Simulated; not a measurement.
# In2Pt (Damiaoite, Fm-3m): Grüneisen parameters

Does In2Pt (Damiaoite, Fm-3m) expand much on heating, by its phonons?

Calculated with an electronic-structure code; DFT PBEsol, scalar-relativistic, plane waves, PAW; PAW set soft_1.

## Step 1: The structure

It takes space group Fm-3m (No. 225, cubic). Conventional cell: a = 6.371 Å, b = 6.371 Å, c = 6.371 Å, α = 90.00°, β = 90.00°, γ = 90.00°. In has 4 Pt at 2.76 Å nearest. Nearest to Pt lie 8 In at 2.76 Å. Farther neighbours are not listed.

## Step 2: The dispersion

The cell comes from relaxations at this level that are not shown. Stability and thermal properties need the whole zone. Linear response on a 4×4×4 q mesh gives force constants as far as a supercell of that size would.

The input, input.yaml:

```yaml
crystal:
  lattice:
    - [0.0, 3.1857397989, 3.1857397989]
    - [3.1857397989, 0.0, 3.1857397989]
    - [3.1857397989, 3.1857397989, 0.0]
  atoms:
    - { symbol: In, position: [0.25, 0.25, 0.25] }
    - { symbol: In, position: [0.75, 0.75, 0.75] }
    - { symbol: Pt, position: [0.0, 0.0, 0.0] }
kpoints:
  mp_grid: { grid: [12, 12, 12] }
hamiltonian:
  xc: pbesol
  pseudopotentials: { kind: paw, paw: { folder: soft_1 }, xc_functional: pbe }
scf:
  occupations: { method: methfessel_paxton, width: 0.2 }
output:
  eigenvalues: true
phonons:
  method: dfpt
  qmesh: [4, 4, 4]
  temperatures: { t_max: 1000, t_step: 50 }
  qpath:
    path:
      - [[0.0, 0.0, 0.0], [0.5, 0.0, 0.5], [0.625, 0.25, 0.625]]
      - [[0.375, 0.375, 0.75], [0.0, 0.0, 0.0], [0.5, 0.5, 0.5], [0.5, 0.25, 0.75], [0.5, 0.0, 0.5]]
    npoints: 10
```

The run is started by

```console
$ dft run input.yaml --threads 4 --pin off --max-ram 10240MiB --backend cpu --events-out ev --progress --plain --runs-dir out
```

Numbers of over 12 decimals in the logs are rounded to 6 here.

What it wrote:

```text
Warning: phonons: the dynamical matrix that this run interpolates holds no multipole term above the dipole-dipole one, and a site of this crystal is no centre of inversion, so its interpolated transverse optical and acoustic branches and sound speeds can stay off near Gamma, and the density of states and the thermodynamics with them. What a run solves at a wave vector of phonons.qpoints, Gamma apart, where the deck admits one, is free of this, and under fd what a larger phonons.supercell samples
Engine: dft, aarch64-unknown-linux-gnu
Pseudopotentials: kind: paw
Pseudopotential: In, paw, valence charge 13, recommended cutoff 420 eV (normal), soft_1/In.paw
Pseudopotential: Pt, paw, valence charge 18, recommended cutoff 420 eV (normal), soft_1/Pt.paw
Functional definition: PBEsol
  exchange = pbesol_x
  correlation = pbesol_c
Crystal: 3 atoms, lattice volume = 64.664 Å³
Basis set: ecut = 420 eV, 1243 PW (Γ), exchange–correlation on 64×64×64 points (8 copies of the dense FFT grid, shifted against one another)
Bands: 27, of which v1, the nominal top of the filled ones, is band 22 counted from 1 (21 counted from 0)
Symmetry: 48 space group operations
k-points: 72 of 1728
Non-local potential: In, projectors of the file, l = 0: 2, l = 1: 2, l = 2: 2, l = 3: 1
Non-local potential: Pt, projectors of the file, l = 0: 3, l = 1: 2, l = 2: 2, l = 3: 1
PAW form: soft (Blöchl's): semilocal exchange-correlation on the pseudo side does not see the compensation charge
PAW frozen core: In, regenerated for the run's functional, and the local potential with it (the file was generated under x = pbe(κ = 0.804, μ = 0.219515), c = pbe(β = 0.066725))
PAW frozen core: Pt, regenerated for the run's functional, and the local potential with it (the file was generated under x = pbe(κ = 0.804, μ = 0.219515), c = pbe(β = 0.066725))
PAW one-centre angular grid: In, 590 points (default); XC on 64 Gauss nodes
PAW one-centre angular grid: Pt, 590 points (default); XC on 64 Gauss nodes
Initial density: superposition of atomic densities (chi_scale 0.1, normalization cell, long waves kept (reshape's long-wave potential 0.00 eV rms))
Initial wavefunctions: pseudopotential atomic-orbital guess
Functional: x = pbesol(κ = 0.804, μ = 0.123457), c = pbesol(β = 0.046)
SCF iter   1: F=—  HF=-23439.454199 eV  |F-HF|=—  |Δ(HF+E_count)|=         —  Δρ=9.75e-2  dr2=8.62e0  ethr=3.10e-3  ⟨swp⟩=5.4  Hψ=7599  notcnv=0
preconditioner: auto → Kerker (q_TF=auto, 2.559 Å⁻¹)  [metal: Δε(μ)=0.034 eV  Ē_g=14.032 eV  σ=0.200 eV  W_gap=0.14  n_scr=14 (ndim 8)  ℏωp=27.7 eV  f_vac=0.007  D(μ)=1.22/eV (n_scr^D=8)]
SCF iter   2: F=—  HF=-23437.748630 eV  |F-HF|=—  |Δ(HF+E_count)|=    1.71e0  S|Δr|=    0.00e0  Δρ=1.79e-2  dr2=1.09e-1  ethr=3.10e-3  ⟨swp⟩=2.1  Hψ=4385  notcnv=0  defer=30
SCF iter   3: F=—  HF=-23437.766740 eV  |F-HF|=—  |Δ(HF+E_count)|=   1.81e-2  S|Δr|=    0.00e0  Δρ=1.02e-2  dr2=3.89e-2  ethr=2.47e-4  ⟨swp⟩=1.2  Hψ=2452  notcnv=0  defer=30
SCF iter   4: F=—  HF=-23437.773854 eV  |F-HF|=—  |Δ(HF+E_count)|=   7.11e-3  S|Δr|=    0.00e0  Δρ=2.53e-3  dr2=5.09e-3  ethr=8.84e-5  ⟨swp⟩=1.0  Hψ=1904  notcnv=0  defer=30
SCF iter   5: F=—  HF=-23437.773763 eV  |F-HF|=—  |Δ(HF+E_count)|=   9.14e-5  S|Δr|=    0.00e0  Δρ=7.96e-4  dr2=8.18e-4  ethr=1.16e-5  ⟨swp⟩=2.1  Hψ=3178  notcnv=0  defer=30
SCF iter   6: F=—  HF=-23437.773830 eV  |F-HF|=—  |Δ(HF+E_count)|=   6.71e-5  S|Δr|=    0.00e0  Δρ=2.77e-4  dr2=1.09e-4  ethr=1.86e-6  ⟨swp⟩=2.7  Hψ=3018  notcnv=0  defer=30
SCF iter   7: F=—  HF=-23437.773867 eV  |F-HF|=—  |Δ(HF+E_count)|=   3.76e-5  S|Δr|=    0.00e0  Δρ=7.71e-5  dr2=6.64e-6  ethr=2.48e-7  ⟨swp⟩=2.0  Hψ=2388  notcnv=0  defer=30
SCF iter   8: F=—  HF=-23437.773872 eV  |F-HF|=—  |Δ(HF+E_count)|=   4.54e-6  S|Δr|=    0.00e0  Δρ=1.54e-5  dr2=2.30e-7  ethr=1.51e-8  ⟨swp⟩=2.8  Hψ=3227  notcnv=0  defer=30
SCF iter   9: F=—  HF=-23437.773873 eV  |F-HF|=—  |Δ(HF+E_count)|=   8.74e-7  S|Δr|=    0.00e0  Δρ=1.92e-6  dr2=1.47e-9  ethr=5.22e-10  ⟨swp⟩=2.0  Hψ=2421  notcnv=0  defer=30
SCF iter  10: F=—  HF=-23437.773873 eV  |F-HF|=—  |Δ(HF+E_count)|=  6.40e-10  S|Δr|=    0.00e0  Δρ=2.95e-7  dr2=3.98e-11  ethr=3.34e-12  ⟨swp⟩=2.0  Hψ=3302  notcnv=0  defer=30
SCF iter  11: F=-23437.773873 eV  HF=-23437.773873 eV  |F-HF|=7.28e-12  |Δ(HF+E_count)|=  1.09e-11  S|Δr|=    0.00e0  Δρ=4.94e-8  dr2=1.12e-12  ethr=1.00e-12  ⟨swp⟩=7.6  Hψ=8676  notcnv=0
SCF 1 converged in 11 iterations: F = -23437.773873 eV  dr2 = 1.12e-12
  greatest PAW one-centre occupation: 1.000 electrons in one spin orbital (limit 2), on the Pt atom at site 2 (counted from 0), in its partial waves of l = 0
Initial density: read from a saved state, or passed on in memory by an earlier SCF of this step, an earlier step, the calling program or the single point that the run made first
iter 1 solved again at ethr=3.65e-8 eV; its pass at ethr=3.10e-3 eV (dr2=1.61e-5 eV) is discarded
SCF iter   1: F=—  HF=-23437.773866 eV  |F-HF|=—  |Δ(HF+E_count)|=         —  Δρ=2.97e-7  dr2=4.57e-11  ethr=3.65e-8  ⟨swp⟩=3.7  Hψ=13299  notcnv=0
eigensolver tolerance schedule: the retry pair's looser diagonalisation over-reported the residual by 350983.41 of it (diagonalisation noise at an unbounded share of the residual, at the tolerance the schedule requests for it); recorded, not acted on — ethr = c·dr2/N_el stays at c = 1.0e-1
preconditioner: auto → LDOS  [metal: Δε(μ)=0.027 eV  Ē_g=14.035 eV  σ=0.200 eV  W_gap=0.11  n_scr=14 (ndim 8)  ℏωp=27.7 eV  f_vac=0.035  D(μ)=1.26/eV (n_scr^D=8)  β→1.0]
SCF iter   2: F=—  HF=-23437.773873 eV  |F-HF|=—  |Δ(HF+E_count)|=   6.27e-6  S|Δr|=    0.00e0  Δρ=3.92e-7  dr2=1.02e-10  ethr=1.00e-12  ⟨swp⟩=3.5  Hψ=4914  notcnv=0
SCF iter   3: F=—  HF=-23437.773873 eV  |F-HF|=—  |Δ(HF+E_count)|=  2.18e-11  S|Δr|=    0.00e0  Δρ=1.59e-7  dr2=1.15e-11  ethr=1.00e-12  ⟨swp⟩=1.0  Hψ=1944  notcnv=0
SCF iter   4: F=-23437.773873 eV  HF=-23437.773873 eV  |F-HF|=3.64e-12  |Δ(HF+E_count)|=    0.00e0  S|Δr|=    0.00e0  Δρ=1.05e-7  dr2=6.07e-12  ethr=1.00e-12  ⟨swp⟩=2.5  Hψ=3324  notcnv=0
SCF 2 converged in 4 iterations: F = -23437.773873 eV  dr2 = 6.07e-12
phonons: the bands overlap, so this run is a metal and interpolates without the dipole-dipole term. If the crystal is really an insulator or semiconductor, its LO-TO splitting is missing
NSCF: frozen V_eff on 72 k-points
NSCF: frozen V_eff on 163 k-points
DFPT response loops at q = (0, 0, 0) (fractional): preconditioner auto → Kerker (q_TF=auto, 2.559 Å⁻¹) (partly filled bands, converged f_vac=0.035); β = 1.00, the filter's whole step (`scf.mixing.beta` (0.50) is not read by the response loops under this deck's `scf.mixing.preconditioner`; to damp them name `kerker` or `kerker_dos`, under which they read `scf.mixing.beta`, and type it under 1.00, their step now; both keys bind the ground state too); Broyden in place of MSR1
NSCF: frozen V_eff on 1872 k-points
DFPT response loops at q = (0, 0, 0.25) (fractional): mixed as the last ones told, above
NSCF: frozen V_eff on 952 k-points
DFPT response loops at q = (0, 0, -0.5) (fractional): mixed as the last ones told, above
NSCF: frozen V_eff on 1020 k-points
DFPT response loops at q = (0, 0.25, 0.25) (fractional): mixed as the last ones told, above
NSCF: frozen V_eff on 3456 k-points
DFPT response loops at q = (0, 0.25, -0.5) (fractional): mixed as the last ones told, above
NSCF: frozen V_eff on 1872 k-points
DFPT response loops at q = (0, 0.25, -0.25) (fractional): mixed as the last ones told, above
NSCF: frozen V_eff on 560 k-points
DFPT response loops at q = (0, -0.5, -0.5) (fractional): mixed as the last ones told, above
NSCF: frozen V_eff on 1020 k-points
DFPT response loops at q = (0.25, -0.5, -0.25) (fractional): mixed as the last ones told, above
SCF converged after 11 iterations
Stability not checked: this state was not tested for a lower state beside it, because cold or Methfessel-Paxton smearing, or corrected tetrahedra, fill the levels in a way that the test cannot read (fill_not_monotonic; see scf.lower_state_search)
Free energy (F): -23437.773873 eV
Harris-Foulkes:  -23437.773873 eV  (|F-HF|=7.28e-12)
Internal energy: -23437.773531 eV  (E = F + TS)
E sigma→0 (E₀):  -23437.773787 eV
Entropy (-TS):   -0.000342 eV (-0.114 meV/atom)
Fermi energy:    13.474292 eV
--- Per-component energies (eV) ---
  E_band       = -267.738502
  E_kinetic    = 1038.331568
  E_local      = -4174.297108  (includes V_loc(G=0)·N_el)
  E_nonlocal   = 863.929259
  E_hartree    = 1666.704003
  E_xc         = -515.936214
  E_vxc        = -452.317214  (∫ρ·V_xc dr)
  E_paw        = -17623.076001  (= ΣΔE_a)
  E_vpaw       = -876.794381  (= ΣTr[D̂ρ^β])
  E_aug_tail   = 0.001378  (compensation charges beyond the density's cutoff)
  E_ewald      = -4694.189255
  E_core_change = 0.758838  (= ΣΔE_core)
  E_smearing   = -0.000342  (= −TS)
  E_closure    = 0.000000  (closes the sum)
  Σ components = -23437.773873   (vs F -23437.773873, Δ=0.00e0)
--- Band table (eV; the first three rows and the last of 72) ---
  k-point 0: bands = [... 18 lower, 10.6047, 10.6047, 14.4451, 17.8780, 17.8780, 17.8780, 18.1869, 18.1869, ... 1 higher]
  k-point 1: bands = [... 18 lower, 10.5867, 10.5867, 14.4715, 16.4891, 17.3018, 17.3018, 18.6272, 18.6314, ... 1 higher]
  k-point 2: bands = [... 18 lower, 10.5447, 10.5447, 13.9682, 15.6649, 16.6090, 16.6090, 18.4709, 18.7321, ... 1 higher]
  k-point 71: bands = [... 18 lower, 10.3989, 10.6815, 10.9319, 10.9319, 12.4093, 18.1949, 18.1949, 19.6812, ... 1 higher]
--- Phonons (Γ-DFPT): 2 representative perturbations + reference (Σ response iterations 6) ---
  ASR residual: 3.664e-5 → 0.000e0 eV/Å²; symmetrization residual: 2.499e-5 eV/Å²
  ASR residual per site (eV/Å²): 2.22e-5 2.22e-5 3.66e-5
  Γ frequencies (cm⁻¹): 0.00 0.00 0.00 137.20 137.20 137.20 139.44 139.44 139.44
--- Phonons (arbitrary-q DFPT): 8 irreducible q on the 4×4×4 mesh ---
  q = [0.0000, 0.0000, 0.0000] (star 1, of the zone-centre solve; hermiticity 6.63e-6, symmetrization 1.36e-12): -0.00 -0.00 -0.00 137.20 137.20 137.20 139.44 139.44 139.44
  q = [0.0000, 0.0000, 0.2500] (star 8, 2 solved perturbations on 936 of 1728 k-point pairs; hermiticity 1.97e-6, symmetrization 1.01e-12): 33.99 33.99 74.59 117.20 125.61 125.61 146.60 146.60 149.60
  q = [0.0000, 0.0000, -0.5000] (star 4, 2 solved perturbations on 476 of 1728 k-point pairs; hermiticity 4.06e-6, symmetrization 2.95e-7): 49.80 49.80 101.25 120.99 120.99 127.70 138.73 149.22 149.22
  q = [0.0000, 0.2500, 0.2500] (star 6, 4 solved perturbations in 1608 linear systems a pass and spin channel, the states on 510 of 1728 k-point pairs; hermiticity 6.21e-6, symmetrization 3.16e-13): 44.03 44.03 82.71 110.84 114.95 114.95 144.67 157.74 157.74
  q = [0.0000, 0.2500, -0.5000] (star 24, 4 solved perturbations in 5328 linear systems a pass and spin channel, the states on 1728 of 1728 k-point pairs; hermiticity 7.99e-6, symmetrization 5.65e-8): 60.84 62.44 93.40 99.10 106.32 122.91 151.90 158.54 159.09
  q = [0.0000, 0.2500, -0.2500] (star 12, 4 solved perturbations in 2892 linear systems a pass and spin channel, the states on 936 of 1728 k-point pairs; hermiticity 4.04e-6, symmetrization 1.18e-12): 49.25 60.40 92.59 99.93 117.96 133.01 143.42 151.12 159.89
  q = [0.0000, -0.5000, -0.5000] (star 3, 4 solved perturbations in 886 linear systems a pass and spin channel, the states on 280 of 1728 k-point pairs; hermiticity 6.05e-7, symmetrization 1.88e-8): 74.79 74.79 88.98 92.47 92.47 114.04 158.90 165.40 165.40
  q = [0.2500, -0.5000, -0.2500] (star 6, 4 solved perturbations in 1544 linear systems a pass and spin channel, the states on 510 of 1728 k-point pairs; hermiticity 4.51e-6, symmetrization 2.04e-7): 63.60 84.03 84.03 90.06 91.94 141.91 141.91 159.78 168.74
  sum rule: each row above includes the acoustic sum rule's correction from the zone centre's row sums; it moved no ω² by more than (0.23 cm⁻¹)²
  mesh force constants: q→R imaginary residual 3.98e-18; ASR residual 3.664e-5 → 0.000e0 eV/Å²; symmetrization residual 3.553e-15 eV/Å²
  interpolated dispersion: 62 rows × 9 modes
  density of states and harmonic sums: on the 20×20×20 q-mesh, interpolated from the force constants of a 4×4×4 supercell (no non-analytic term)
  largest difference from the sums on the solved wave vectors: F 1.55e-2 eV, S 1.95e-5 and C_V 4.01e-6 eV/K
  zero-point energy: 0.062026 eV/cell   skipped modes (ω ≤ 0): 3   left out of the sums: 4.17e-5 of the cell's modes: C_V's classical limit lies that fraction below 3 k_B per atom; for a crystal, a wire or a layer, F and S can be off by more, and a phonons.interpolated_qmesh denser along its periods is the remedy for the sampling
```

It took 12 min on 4 threads of Arm Neoverse V1, shared host; peak memory 5.7 GiB.

This step gave:

* volume per atom: 21.55 Å³
* gap on the k-mesh: 0 eV
* sum-rule residual before enforcement: 3.66e-5 eV/Å²
* lowest frequency on the path: 0 cm⁻¹
* point group: m-3m
* highest frequency on the path or at a solved wavevector: 168.7 cm⁻¹
* mean frequency: 111.2 cm⁻¹
* Debye temperature (second moment): 219 K
* logarithmic mean frequency: 102.9 cm⁻¹
* highest optical mode at the zone centre (no LO-TO term): 139.4 cm⁻¹
* lowest optical zone-centre mode: 137.2 cm⁻¹
* lowest mode on the q mesh (acoustic modes at Γ apart): 33.99 cm⁻¹
* zero-point energy per atom: 20.68 meV
* heat capacity at 300 K: 24.30 J/(mol atoms K)
* vibrational entropy at 300 K: 42.90 J/(mol atoms K)

Frequencies (cm⁻¹) solved at each irreducible wavevector; negative means imaginary. Frequencies by wavevector, by row:

```tsv
q in reciprocal lattice units	star	mode 1	mode 2	mode 3	mode 4	mode 5	mode 6	mode 7	mode 8	mode 9
0 0 0	1	0	0	0	137.2	137.2	137.2	139.4	139.4	139.4
0 0 0.25	8	34	34	74.6	117.2	125.6	125.6	146.6	146.6	149.6
0 0 -0.5	4	49.8	49.8	101.2	121	121	127.7	138.7	149.2	149.2
0 0.25 0.25	6	44	44	82.7	110.8	115	115	144.7	157.7	157.7
0 0.25 -0.5	24	60.8	62.4	93.4	99.1	106.3	122.9	151.9	158.5	159.1
0 0.25 -0.25	12	49.2	60.4	92.6	99.9	118	133	143.4	151.1	159.9
0 -0.5 -0.5	3	74.8	74.8	89	92.5	92.5	114	158.9	165.4	165.4
0.25 -0.5 -0.25	6	63.6	84	84	90.1	91.9	141.9	141.9	159.8	168.7
```

Symmetry leaves 8 wavevectors to solve. The lowest mode among them, the acoustic zeros apart, lies at q = (0, 0, 0.25) and is real, 34.0 cm⁻¹.

## Step 3: Relaxing at another volume, volume ratio 0.97

The volume is scaled by 0.97 and held; symmetry leaves nothing to relax, so this is a single point. The modes can then be followed against volume.

input.yaml, the sections that differ from step 2:

```yaml
crystal:
  lattice:
    - [0.0, 3.1535584088, 3.1535584088]
    - [3.1535584088, 0.0, 3.1535584088]
    - [3.1535584088, 3.1535584088, 0.0]
  atoms:
    - { symbol: In, position: [0.25, 0.25, 0.25] }
    - { symbol: In, position: [0.75, 0.75, 0.75] }
    - { symbol: Pt, position: [0.0, 0.0, 0.0] }
output:
  forces: true
  stress: true
  eigenvalues: true
# kpoints, hamiltonian, scf: as in step 2
# phonons: removed
```

What it wrote:

```text
[...]
Crystal: 3 atoms, lattice volume = 62.724 Å³
Basis set: ecut = 420 eV, 1243 PW (Γ), exchange–correlation on 60×60×60 points (8 copies of the dense FFT grid, shifted against one another)
Bands: 27, of which v1, the nominal top of the filled ones, is band 22 counted from 1 (21 counted from 0)
Symmetry: 48 space group operations
[...]
k-points: 72 of 1728
[...]
k-point 0: bands = [... 18 lower, 11.0730, 11.0730, 15.2006, 18.5664, 18.5664, 18.5664, 18.8592, 18.8592, ... 1 higher]
  k-point 1: bands = [... 18 lower, 11.0536, 11.0536, 15.2176, 17.1382, 17.9628, 17.9628, 19.3249, 19.3249, ... 1 higher]
  k-point 2: bands = [... 18 lower, 11.0083, 11.0083, 14.6221, 16.3653, 17.2480, 17.2480, 19.1537, 19.4126, ... 1 higher]
  k-point 71: bands = [... 18 lower, 10.8663, 11.1512, 11.4214, 11.4214, 12.9240, 18.9233, 18.9233, 20.3945, ... 1 higher]
[key lines of the parts left out:]
SCF converged after 9 iterations
Free energy (F): -23437.752949 eV
Fermi energy:    14.046640 eV
P = ⅓ Tr σ = 3.5693 GPa (35.693 kbar)
```

It took 1.9 s on 4 threads; peak memory 0.48 GiB; 7 s of CPU time.

Numbers from this step:

```yaml
pressure: 3.569 GPa
volume_per_atom: 20.91 Å³
```

The run ends at a pressure of 3.57 GPa.

(Part 1 of 2 ends here.)

[Logs are printed without paths, hosts, clocks, repeated set-up lines and the standing remarks that a program may print on its own settings, such as how far it seeks lower states.]

[Hosts, paths, dates, database ids (printed as entryN), source tags and the programs' standing remarks are cut or masked in the printed files.]
